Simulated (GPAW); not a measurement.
Entries from a set of simulations; values are calculated unless marked as measured.

```xyz
12
Lattice="2.704 -4.515 0.000 2.704 4.515 0.000 -2.072 0.000 5.002" Properties=species:S:1:pos:R:3 pbc="T T T" subject="Near-edge structure at the Zr L₃ edge of Li2ZrO3 (C2/c)" method="X-ray absorption from dipole matrix elements to empty bands, plane-wave PAW LDA (and 1 further level or step)" program="GPAW 26.7.0" settings_of_one_run="absorber element Zr, edge L3, core hole FCH, cutoff 500 eV, 4×4×4 k-mesh, smearing width 0.02 eV, charge keyword 0 e, hole distance 5.263 Å, k mesh spectrum 4×4×4, empty bands 86, core width tabulated 1.57 eV" cost="5 runs, 5.1 min in all on 4 MPI ranks of Intel Xeon 6975P-C (Granite Rapids), shared host (the runs of this entry)" notes="Only the L₃ part is meant: spin–orbit coupling of the core level isn’t computed and the L₂ copy isn’t added. The script folds with a Gaussian, whereas the core hole’s own line is a Lorentzian, so the onset is too steep and the first peak too high. The holes are only 5.3 Å apart, so the shape is probably not converged with cell size; no larger cell was run here. The mesh is coarse (0.36 Å⁻¹ between points), so small maxima may be mesh ripples. The structure is a published determination, not relaxed." absorber_and_edge="Zr L₃, atom 1 of the ground-state input (counted from 1)" surroundings="2 O at 2.07 Å, 2 O at 2.12 Å and 2 O at 2.21 Å (distorted octahedral, site symmetry 2)" highest_intensity_below_24_ev="0.8 eV above the zero, height 5.20"
Zr    1.151    3.686    3.752
Zr    2.186   -3.686    1.251
O     2.073   -0.737    4.892
O     0.228   -0.737    2.612
O     1.264    0.737    0.111
O     3.109    0.737    2.391
O     1.352   -2.258    0.000
O     0.316    2.258    2.501
Li    1.151    0.727    3.752
Li    2.186   -0.727    1.251
Li    1.151   -2.104    3.752
Li    2.186    2.104    1.251
```

[Logs are printed without paths, hosts, clocks, repeated set-up lines and the standing remarks that a program may print on its own settings, such as how far it seeks lower states.]

[Hosts, paths, dates, database ids (printed as entryN), source tags and the programs' standing remarks are cut or masked in the printed files.]

[Lists of maxima count a maximum above −3 eV only where it reaches 4 % of the highest in the window and stands out from its surroundings by 2 % of it (1.5 % where it reaches 55 %); shoulders and weaker maxima are passed over, and of the rest the first, up to two pre-edge ones and the few strongest are named.]
